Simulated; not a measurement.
# GaPO4 (P3_121): relaxation for a chemical potential

Aim: the relaxed structure and energy per atom of GaPO4 (P3_121), a reference for formation energies.

Calculated with an electronic-structure code; plane-wave PAW DFT, PBEsol; relaxation of a reference phase for chemical potentials; PAW set soft_1.

## Step 1: The structure

Symmetry: P3_121, No. 152, trigonal system. Conventional cell: a = 4.896 Å, b = 4.896 Å, c = 11.090 Å, α = 90.00°, β = 90.00°, γ = 120.00°. Nearest to Ga lie 4 O at 1.82 to 1.83 Å. Nearest to P lie 4 O at 1.53 Å. Nearest to O lie 1 P at 1.53 Å and 1 Ga at 1.83 Å. Nearest to O lie 1 P at 1.53 Å and 1 Ga at 1.82 Å. Farther neighbours and most contacts between anions are not listed.

## Step 2: Reference phase

Lattice and positions are set free, within the symmetry that the program keeps.

Contents of pbesol/input.yaml:

```yaml
crystal:
  lattice:
    - [4.8963179, 0.0, 0.0]
    - [-2.4481589, 4.2403357, 0.0]
    - [0.0, 0.0, 11.0896951]
  atoms:
    - { symbol: Ga, position: [0.54467265, 0.54467265, 0.5] }
    - { symbol: Ga, position: [0.0, 0.45532735, 0.16666667] }
    - { symbol: Ga, position: [0.45532735, 0.0, 0.83333333] }
    - { symbol: P, position: [0.54515895, 0.54515895, 0.0] }
    - { symbol: P, position: [0.0, 0.45484105, 0.66666667] }
    - { symbol: P, position: [0.45484105, 0.0, 0.33333333] }
    - { symbol: O, position: [0.27423131, 0.4076347, 0.6289035] }
    - { symbol: O, position: [0.5923653, 0.86659661, 0.96223683] }
    - { symbol: O, position: [0.13340339, 0.72576869, 0.29557017] }
    - { symbol: O, position: [0.86659661, 0.5923653, 0.03776317] }
    - { symbol: O, position: [0.72576869, 0.13340339, 0.70442983] }
    - { symbol: O, position: [0.4076347, 0.27423131, 0.3710965] }
    - { symbol: O, position: [0.40833729, 0.32110522, 0.8922647] }
    - { symbol: O, position: [0.67889478, 0.08723207, 0.22559803] }
    - { symbol: O, position: [0.91276793, 0.59166271, 0.55893137] }
    - { symbol: O, position: [0.08723207, 0.67889478, 0.77440197] }
    - { symbol: O, position: [0.59166271, 0.91276793, 0.44106863] }
    - { symbol: O, position: [0.32110522, 0.40833729, 0.1077353] }
basis:
  ecutwfc: 420
  xc_grid: 2
hamiltonian:
  xc: pbesol
  pseudopotentials: { kind: paw, paw: { folder: soft_1 }, xc_functional: pbe }
kpoints:
  mp_grid: { grid: [6, 6, 3] }
scf:
  occupations: { method: fermi_dirac, width: 0.01 }
  max_iter: 150
output:
  forces: true
  stress: true
relax:
  f_tol: 0.01
  max_steps: 60
  cell: {}
checkpoint:
  write: "../pbesol.run"
  compress: false
  write_wavefunctions: false
  write_every: 100000
```

Launch:

```sh
$ dft run input.yaml --threads 4 --pin off --max-ram 15073MiB --backend cpu --events-out ev --progress --plain --runs-dir out
```

Numbers of over 12 decimals in the logs are rounded to 6 here.

Output:

```text
[... repeated set-up lines and file paths are left out, and long positions are rounded to six places ...]
Engine: dft, aarch64-unknown-linux-gnu
Pseudopotentials: kind: paw
Pseudopotential: Ga, paw, valence charge 13, recommended cutoff 420 eV (normal), soft_1/Ga.paw
Pseudopotential: P, paw, valence charge 5, recommended cutoff 420 eV (normal), soft_1/P.paw
Pseudopotential: O, paw, valence charge 6, recommended cutoff 420 eV (normal), soft_1/O.paw
Functional definition: PBEsol
  exchange = pbesol_x
  correlation = pbesol_c
Crystal: 18 atoms, lattice volume = 230.245 Å³
Basis set: ecut = 420 eV, 4495 PW (Γ), exchange–correlation on 72×72×150 points (8 copies of the dense FFT grid, shifted against one another)
Bands: 81, of which v1, the nominal top of the filled ones, is band 63 counted from 1 (62 counted from 0)
Symmetry: 6 space group operations
Space group: P3121 (ITA 152), of the structure as read, at distance tolerance 6.1e-5 Å
k-points: 17 of 108 (time reversal used)
Non-local potential: Ga, projectors of the file, l = 0: 2, l = 1: 2, l = 2: 3, l = 3: 1
Non-local potential: P, projectors of the file, l = 0: 2, l = 1: 2, l = 2: 1
Non-local potential: O, projectors of the file, l = 0: 2, l = 1: 2, l = 2: 1
PAW form: soft (Blöchl's): semilocal exchange-correlation on the pseudo side does not see the compensation charge
PAW frozen core: Ga, regenerated for the run's functional, and the local potential with it (the file was generated under x = pbe(κ = 0.804, μ = 0.219515), c = pbe(β = 0.066725))
PAW frozen core: P, regenerated for the run's functional, and the local potential with it (the file was generated under x = pbe(κ = 0.804, μ = 0.219515), c = pbe(β = 0.066725))
PAW frozen core: O, regenerated for the run's functional, and the local potential with it (the file was generated under x = pbe(κ = 0.804, μ = 0.219515), c = pbe(β = 0.066725))
PAW one-centre angular grid: Ga, 590 points (default); XC on 64 Gauss nodes
PAW one-centre angular grid: P, 110 points (default); XC on 64 Gauss nodes
PAW one-centre angular grid: O, 110 points (default); XC on 64 Gauss nodes
Initial density: superposition of atomic densities (chi_scale 0.1, normalization cell, long waves kept (reshape's long-wave potential 0.05 eV rms))
Initial wavefunctions: pseudopotential atomic-orbital guess
Functional: x = pbesol(κ = 0.804, μ = 0.123457), c = pbesol(β = 0.046)
SCF iter   1: F=—  HF=-20195.758481 eV  |F-HF|=—  |Δ(HF+E_count)|=         —  Δρ=1.20e-1  dr2=2.32e1  ethr=3.10e-3  ⟨swp⟩=7.0  Hψ=6481  notcnv=0  defer=19
preconditioner: auto → Resta (q_TF=auto, 2.467 Å⁻¹)  ε∞=3.1  [insulator: Δε(μ)=5.223 eV  Ē_g=18.960 eV  σ=0.010 eV  W_gap=1.00  n_scr=50 (ndim 8)  ℏωp=27.5 eV  f_vac=0.061  D(μ)=0.00/eV (n_scr^D=0)  ε∞_Penn≈3.1]
SCF iter   2: F=—  HF=-20189.220956 eV  |F-HF|=—  |Δ(HF+E_count)|=    6.54e0  Δρ=4.62e-2  dr2=2.46e0  ethr=3.10e-3  ⟨swp⟩=3.5  Hψ=2850  notcnv=0  defer=207
SCF iter   3: F=—  HF=-20188.380480 eV  |F-HF|=—  |Δ(HF+E_count)|=   8.40e-1  Δρ=1.75e-2  dr2=5.00e-1  ethr=1.95e-3  ⟨swp⟩=3.4  Hψ=1908  notcnv=0  defer=207
SCF iter   4: F=—  HF=-20188.270916 eV  |F-HF|=—  |Δ(HF+E_count)|=   1.10e-1  Δρ=3.57e-3  dr2=2.00e-2  ethr=3.97e-4  ⟨swp⟩=3.0  Hψ=2212  notcnv=0  defer=207
SCF iter   5: F=—  HF=-20188.296030 eV  |F-HF|=—  |Δ(HF+E_count)|=   2.51e-2  Δρ=1.40e-3  dr2=3.59e-3  ethr=1.59e-5  ⟨swp⟩=3.1  Hψ=2344  notcnv=0  defer=207
SCF iter   6: F=—  HF=-20188.293584 eV  |F-HF|=—  |Δ(HF+E_count)|=   2.45e-3  Δρ=3.74e-4  dr2=3.83e-4  ethr=2.85e-6  ⟨swp⟩=2.0  Hψ=2235  notcnv=0  defer=207
SCF iter   7: F=—  HF=-20188.293952 eV  |F-HF|=—  |Δ(HF+E_count)|=   3.67e-4  Δρ=1.32e-4  dr2=4.50e-5  ethr=3.04e-7  ⟨swp⟩=2.4  Hψ=2145  notcnv=0  defer=207
SCF iter   8: F=—  HF=-20188.293682 eV  |F-HF|=—  |Δ(HF+E_count)|=   2.69e-4  Δρ=2.67e-5  dr2=2.05e-6  ethr=3.57e-8  ⟨swp⟩=2.0  Hψ=2541  notcnv=0  defer=207
SCF iter   9: F=—  HF=-20188.293687 eV  |F-HF|=—  |Δ(HF+E_count)|=   4.36e-6  Δρ=1.81e-5  dr2=5.56e-7  ethr=1.63e-9  ⟨swp⟩=2.8  Hψ=2325  notcnv=0  defer=207
SCF iter  10: F=-20188.293687 eV  HF=-20188.293687 eV  |F-HF|=9.11e-9  |Δ(HF+E_count)|=   3.08e-8  Δρ=6.14e-6  dr2=6.78e-8  ethr=7.94e-11  ⟨swp⟩=4.1  Hψ=6061  notcnv=0
SCF 1 converged in 10 iterations: F = -20188.293687 eV  dr2 = 6.78e-8
  greatest PAW one-centre occupation: 0.996 electrons in one spin orbital (limit 2), on the Ga atom at site 0 (counted from 0), in its partial waves of l = 2
relax step   1: F+E_penalty+E_count = -20188.29368668 eV  Δ(F+E_penalty+E_count) = +0.000e0 eV  max|allowed force component| = 5.409e-1 eV/Å  Δτ_max = 0.0000 Å  P = +2.562 GPa  Ω = 230.245 Å³  (10 SCF iters, dr2 threshold 1.00e-7 eV, accepted)
[... the SCF cycles and remarks between the steps are left out from here to the last step ...]
relax step   2: F+E_penalty+E_count = -20188.32080999 eV  Δ(F+E_penalty+E_count) = -2.712e-2 eV  max|allowed force component| = 2.936e-1 eV/Å  Δτ_max = 0.0063 Å  P = +1.343 GPa  Ω = 231.682 Å³  energy of the carried Pulay correction = -3.708e-3 eV  (5 SCF iters, dr2 threshold 1.80e-6 eV, accepted)
relax step   3: F+E_penalty+E_count = -20188.32992803 eV  Δ(F+E_penalty+E_count) = -9.118e-3 eV  max|allowed force component| = 3.604e-2 eV/Å  Δτ_max = 0.0077 Å  P = +0.027 GPa  Ω = 233.193 Å³  energy of the carried Pulay correction = -7.583e-3 eV  (5 SCF iters, dr2 threshold 1.80e-6 eV, accepted)
relax step   4: F+E_penalty+E_count = -20188.33060480 eV  Δ(F+E_penalty+E_count) = -6.768e-4 eV  max|allowed force component| = 2.662e-2 eV/Å  Δτ_max = 0.0050 Å  P = -0.117 GPa  Ω = 233.024 Å³  energy of the carried Pulay correction = -7.152e-3 eV  (6 SCF iters, dr2 threshold 8.12e-8 eV, accepted)
relax step   5: F+E_penalty+E_count = -20188.33150186 eV  Δ(F+E_penalty+E_count) = -8.971e-4 eV  max|allowed force component| = 5.101e-3 eV/Å  Δτ_max = 0.0011 Å  P = +0.029 GPa  Ω = 232.747 Å³  energy of the carried Pulay correction = -6.443e-3 eV  (6 SCF iters, dr2 threshold 4.67e-8 eV, accepted)
relax step   6: F+E_penalty+E_count = -20188.33145462 eV  Δ(F+E_penalty+E_count) = +4.724e-5 eV  max|allowed force component| = 1.334e-3 eV/Å  Δτ_max = 0.0005 Å  P = +0.003 GPa  Ω = 232.773 Å³  energy of the carried Pulay correction = -6.508e-3 eV  (6 SCF iters, dr2 threshold 6.69e-9 eV, accepted)
relax step   7: F+E_penalty+E_count = -20188.33872047 eV  Δ(F+E_penalty+E_count) = -7.266e-3 eV  max|allowed force component| = 1.236e-3 eV/Å  Δτ_max = 0.0000 Å  P = +0.061 GPa  Ω = 232.773 Å³  stress off target by 6.58e-2 GPa  SCF on the basis re-selected at this cell (its energy is not comparable with the rows above)  (6 SCF iters)
relax step   8: F+E_penalty+E_count = -20188.33825003 eV  Δ(F+E_penalty+E_count) = +4.704e-4 eV  max|allowed force component| = 3.126e-3 eV/Å  Δτ_max = 0.0011 Å  P = +0.010 GPa  Ω = 232.975 Å³  energy of the carried Pulay correction = -5.202e-4 eV  (6 SCF iters, dr2 threshold 1.08e-8 eV, accepted)
iter 1 solved again at ethr=1.45e-7 eV; its pass at ethr=3.10e-3 eV (dr2=1.82e-4 eV) is discarded
SCF iter   1: F=—  HF=-20188.338993 eV  |F-HF|=—  |Δ(HF+E_count)|=         —  Δρ=2.97e-5  dr2=4.93e-8  ethr=1.45e-7  ⟨swp⟩=5.4  Hψ=11904  notcnv=0
eigensolver tolerance schedule: the retry pair's looser diagonalisation over-reported the residual by 3697.78 of it (diagonalisation noise at 0.21 of the residual, at the tolerance the schedule requests for it); [...]
SCF iter   2: F=—  HF=-20188.338609 eV  |F-HF|=—  |Δ(HF+E_count)|=   3.84e-4  Δρ=1.50e-5  dr2=1.32e-8  ethr=3.91e-11  ⟨swp⟩=3.9  Hψ=3207  notcnv=0
SCF iter   3: F=—  HF=-20188.338619 eV  |F-HF|=—  |Δ(HF+E_count)|=   9.88e-6  Δρ=1.03e-6  dr2=7.41e-10  ethr=1.04e-11  ⟨swp⟩=2.0  Hψ=1989  notcnv=0
SCF iter   4: F=-20188.338619 eV  HF=-20188.338619 eV  |F-HF|=1.71e-10  |Δ(HF+E_count)|=   2.57e-8  Δρ=2.46e-7  dr2=9.65e-11  ethr=1.00e-12  ⟨swp⟩=5.0  Hψ=4650  notcnv=0
SCF 9 converged in 4 iterations: F = -20188.338619 eV  dr2 = 9.65e-11
relax step   9: F+E_penalty+E_count = -20188.33861905 eV  Δ(F+E_penalty+E_count) = -3.690e-4 eV  max|allowed force component| = 3.116e-3 eV/Å  Δτ_max = 0.0000 Å  P = +0.011 GPa  Ω = 232.975 Å³  stress off target by 1.52e-2 GPa  SCF on the basis re-selected at this cell (its energy is not comparable with the rows above)  (4 SCF iters)
basis re-selected at this cell: Δ(F+E_penalty+E_count) = -3.690e-4 eV, ΔP = +0.002 GPa vs the last step (what re-selecting the basis moved, of the pressure what is left beyond the Pulay correction that the steps carried, after the strain that the cell walked [...]
SCF converged after 4 iterations
Free energy (F): -20188.338619 eV
Harris-Foulkes:  -20188.338619 eV  (|F-HF|=1.71e-10)
Internal energy: -20188.338619 eV  (E = F + TS)
E sigma→0 (E₀):  -20188.338619 eV
Fermi energy:    5.380993 eV
--- Per-component energies (eV) ---
  E_band       = -645.418395
  E_kinetic    = 2604.591568
  E_local      = -10977.142085  (includes V_loc(G=0)·N_el)
  E_nonlocal   = 466.034171
  E_hartree    = 5262.093749
  E_xc         = -1251.987338
  E_vxc        = -1438.601882  (∫ρ·V_xc dr)
  E_paw        = -9405.767720  (= ΣΔE_a)
  E_vpaw       = -1824.496618  (= ΣTr[D̂ρ^β])
  E_aug_tail   = 0.008636  (compensation charges beyond the density's cutoff)
  E_ewald      = -6889.320280
  E_core_change = 3.150681  (= ΣΔE_core)
  E_smearing   = -0.000000  (= −TS)
  E_closure    = 0.000000  (closes the sum)
  Σ components = -20188.338619   (vs F -20188.338619, Δ=0.00e0)
--- Forces (eV/Å), atoms counted from 1 ---
  atom   1  Ga    -0.00032015    -0.00055451     0.00000000
  atom   2  Ga    -0.00032015     0.00055451     0.00000000
  atom   3  Ga     0.00064030    -0.00000000    -0.00000000
  atom   4  P     -0.00079507    -0.00137711     0.00000000
  atom   5  P     -0.00079507     0.00137711     0.00000000
  atom   6  P      0.00159015    -0.00000000    -0.00000000
  atom   7  O     -0.00219974    -0.00006102     0.00055413
  atom   8  O      0.00115271    -0.00187452     0.00055413
  atom   9  O      0.00104703     0.00193554     0.00055413
  atom  10  O     -0.00219974     0.00006102    -0.00055413
  atom  11  O      0.00115271     0.00187452    -0.00055413
  atom  12  O      0.00104703    -0.00193554    -0.00055413
  atom  13  O     -0.00040176     0.00182100     0.00311584
  atom  14  O     -0.00137615    -0.00125843     0.00311584
  atom  15  O      0.00177791    -0.00056257     0.00311584
  atom  16  O     -0.00040176    -0.00182100    -0.00311584
  atom  17  O     -0.00137615     0.00125843    -0.00311584
  atom  18  O      0.00177791     0.00056257    -0.00311584
  max |Σ_I F_I| component: 2.98e-16 eV/Å
--- Stress (GPa, compression-positive) ---
        0.015190       0.000000       0.000000
        0.000000       0.015190      -0.000000
        0.000000      -0.000000       0.003855
  P = ⅓ Tr σ = 0.0114 GPa (0.114 kbar)
--- Relaxed structure (7 steps of the walk, 7 accepted, 2 SCFs on fresh bases) ---
  F+E_penalty+E_count = -20188.33861905 eV   max|allowed force component| = 3.116e-3 eV/Å   (the final SCF, on the basis selected at the relaxed cell)
  cell:  # Å, volume = 232.9750 Å³
    - [4.921447, -2.901567063201931e-8, 5.972201602789522e-19]
    - [-2.460724, 4.262098, 3.8141820509155377e-19]
    - [1.3526469606455213e-18, 1.7784691718774515e-18, 11.106902]
  atoms:
    - { symbol: Ga, position: [0.543064, 0.543064, 0.5] }
    - { symbol: Ga, position: [2.7674994761145012e-17, 0.456936, 0.166667] }
    - { symbol: Ga, position: [0.456936, -1.5945540149025096e-19, 0.833333] }
    - { symbol: P, position: [0.542738, 0.542738, 0] }
    - { symbol: P, position: [2.7433252197693303e-17, 0.457262, 0.666667] }
    - { symbol: P, position: [0.457262, -2.232917821719472e-19, 0.333333] }
    - { symbol: O, position: [0.274085, 0.408548, 0.628551] }
    - { symbol: O, position: [0.591452, 0.865537, 0.961884] }
    - { symbol: O, position: [0.134463, 0.725915, 0.295218] }
    - { symbol: O, position: [0.865537, 0.591452, 0.038116] }
    - { symbol: O, position: [0.725915, 0.134463, 0.704782] }
    - { symbol: O, position: [0.408548, 0.274085, 0.371449] }
    - { symbol: O, position: [0.406341, 0.318050, 0.891585] }
    - { symbol: O, position: [0.681950, 0.088291, 0.224918] }
    - { symbol: O, position: [0.911709, 0.593659, 0.558252] }
    - { symbol: O, position: [0.088291, 0.681950, 0.775082] }
    - { symbol: O, position: [0.593659, 0.911709, 0.441748] }
    - { symbol: O, position: [0.318050, 0.406341, 0.108415] }
```

Elapsed: 70 s, on 4 threads of Arm Neoverse V2, shared host; peak memory 0.79 GiB; 4.5 min of CPU time.

Relaxation path:

| step | energy less that of the first step (eV) | largest force component (eV/Å) | pressure (GPa) | volume (Å³) |
| --- | --- | --- | --- | --- |
| 1 | 0.0000 | 0.5409 | 2.56 | 230.24 |
| 2 | -0.0271 | 0.2936 | 1.34 | 231.68 |
| 3 | -0.0362 | 0.0360 | 0.03 | 233.19 |
| 4 | -0.0369 | 0.0266 | -0.12 | 233.02 |
| 5 | -0.0378 | 0.0051 | 0.03 | 232.75 |
| 6 | -0.0378 | 0.0013 | 0.00 | 232.77 |
| 7 | -0.0450 | 0.0012 | 0.06 | 232.77 |
| 8 | -0.0446 | 0.0031 | 0.01 | 232.97 |
| 9* | -0.0449 | 0.0031 | 0.01 | 232.97 |

Relaxation steps marked * repeat the geometry before them on a plane-wave basis chosen anew for their cell, so energy and pressure can jump there. The log counts 2 steps on a newly chosen plane-wave basis, not all of them marked here; energy and pressure can jump at such steps.

Forces are held to the 6 operations that the run works with; a distortion that breaks them can't arise in this run.

| conventional cell, symmetrised | before | after | change |
| --- | --- | --- | --- |
| a (Å) | 4.896 | 4.921 | +0.5 % |
| b (Å) | 4.896 | 4.921 | +0.5 % |
| c (Å) | 11.090 | 11.107 | +0.2 % |
| volume (Å³/atom) | 12.79 | 12.94 | +1.2 % |

The atoms that moved most (Å, as changes of fractional coordinates times the final cell):

| atom | dx | dy | dz | length |
| --- | --- | --- | --- | --- |
| O17 | 0.012 | -0.005 | 0.008 | 0.015 |
| O15 | -0.010 | 0.009 | -0.008 | 0.015 |
| O18 | -0.010 | -0.009 | 0.008 | 0.015 |
| O13 | -0.002 | -0.013 | -0.008 | 0.015 |
| O16 | -0.002 | 0.013 | 0.008 | 0.015 |
| O14 | 0.012 | 0.005 | -0.008 | 0.015 |
| P5 | -0.006 | 0.010 | 0.000 | 0.012 |
| P6 | 0.012 | 0.000 | 0.000 | 0.012 |

The relaxed structure:

```xyz
18
Lattice="4.9214 0.0000 0.0000 -2.4607 4.2621 0.0000 0.0000 0.0000 11.1069" Properties=species:S:1:pos:R:3 pbc="T T T"
Ga    1.3363    2.3146    5.5535
Ga   -1.1244    1.9475    1.8512
Ga    2.2488    0.0000    9.2558
P     1.3355    2.3132    0.0000
P    -1.1252    1.9489    7.4046
P     2.2504    0.0000    3.7023
O     0.3436    1.7413    6.9813
O     0.7810    3.6890   10.6836
O    -1.1245    3.0939    3.2790
O     2.8043    2.5208    0.4233
O     3.2417    0.5731    7.8279
O     1.3362    1.1682    4.1256
O     1.2172    1.3556    9.9027
O     3.1389    0.3763    2.4981
O     3.0261    2.5302    6.2004
O    -1.2436    2.9065    8.6088
O     0.6782    3.8858    4.9065
O     0.5654    1.7319    1.2042
```

This step gave:

```
energy per atom on the program's zero : -1121.5744 eV
```

The relaxation ends with a largest force component of 0.0031 eV/Å and a pressure of 0.01 GPa.

## Step 3: Results

| Quantity | Value |
| --- | --- |
| formation energy from Ga (alpha-Ga (Cmce)), P (black phosphorus) and O (O2 molecule) | -2.173 eV/atom |
| volume per atom, start and end | 12.79 and 12.94 Å³ |
| cell vectors at the end, lengths | 4.921, 4.921, 11.107 Å |

What this shows: The cell grew by 1.2 % in volume. From the first step to the last the energy fell by 0.045 eV, across changes of basis, and the largest move was 0.015 Å (O17 and 5 other atoms alike). The energy per atom is on the program's own zero and has a meaning only in differences between runs alike.

[Logs are printed without paths, hosts, clocks, repeated set-up lines and the standing remarks that a program may print on its own settings, such as how far it seeks lower states.]

[Elemental Th, Pa, Ac and Ra were run at their measured lattice, without relaxation.]

[Hosts, paths, dates, database ids (printed as entryN), source tags and the programs' standing remarks are cut or masked in the printed files.]
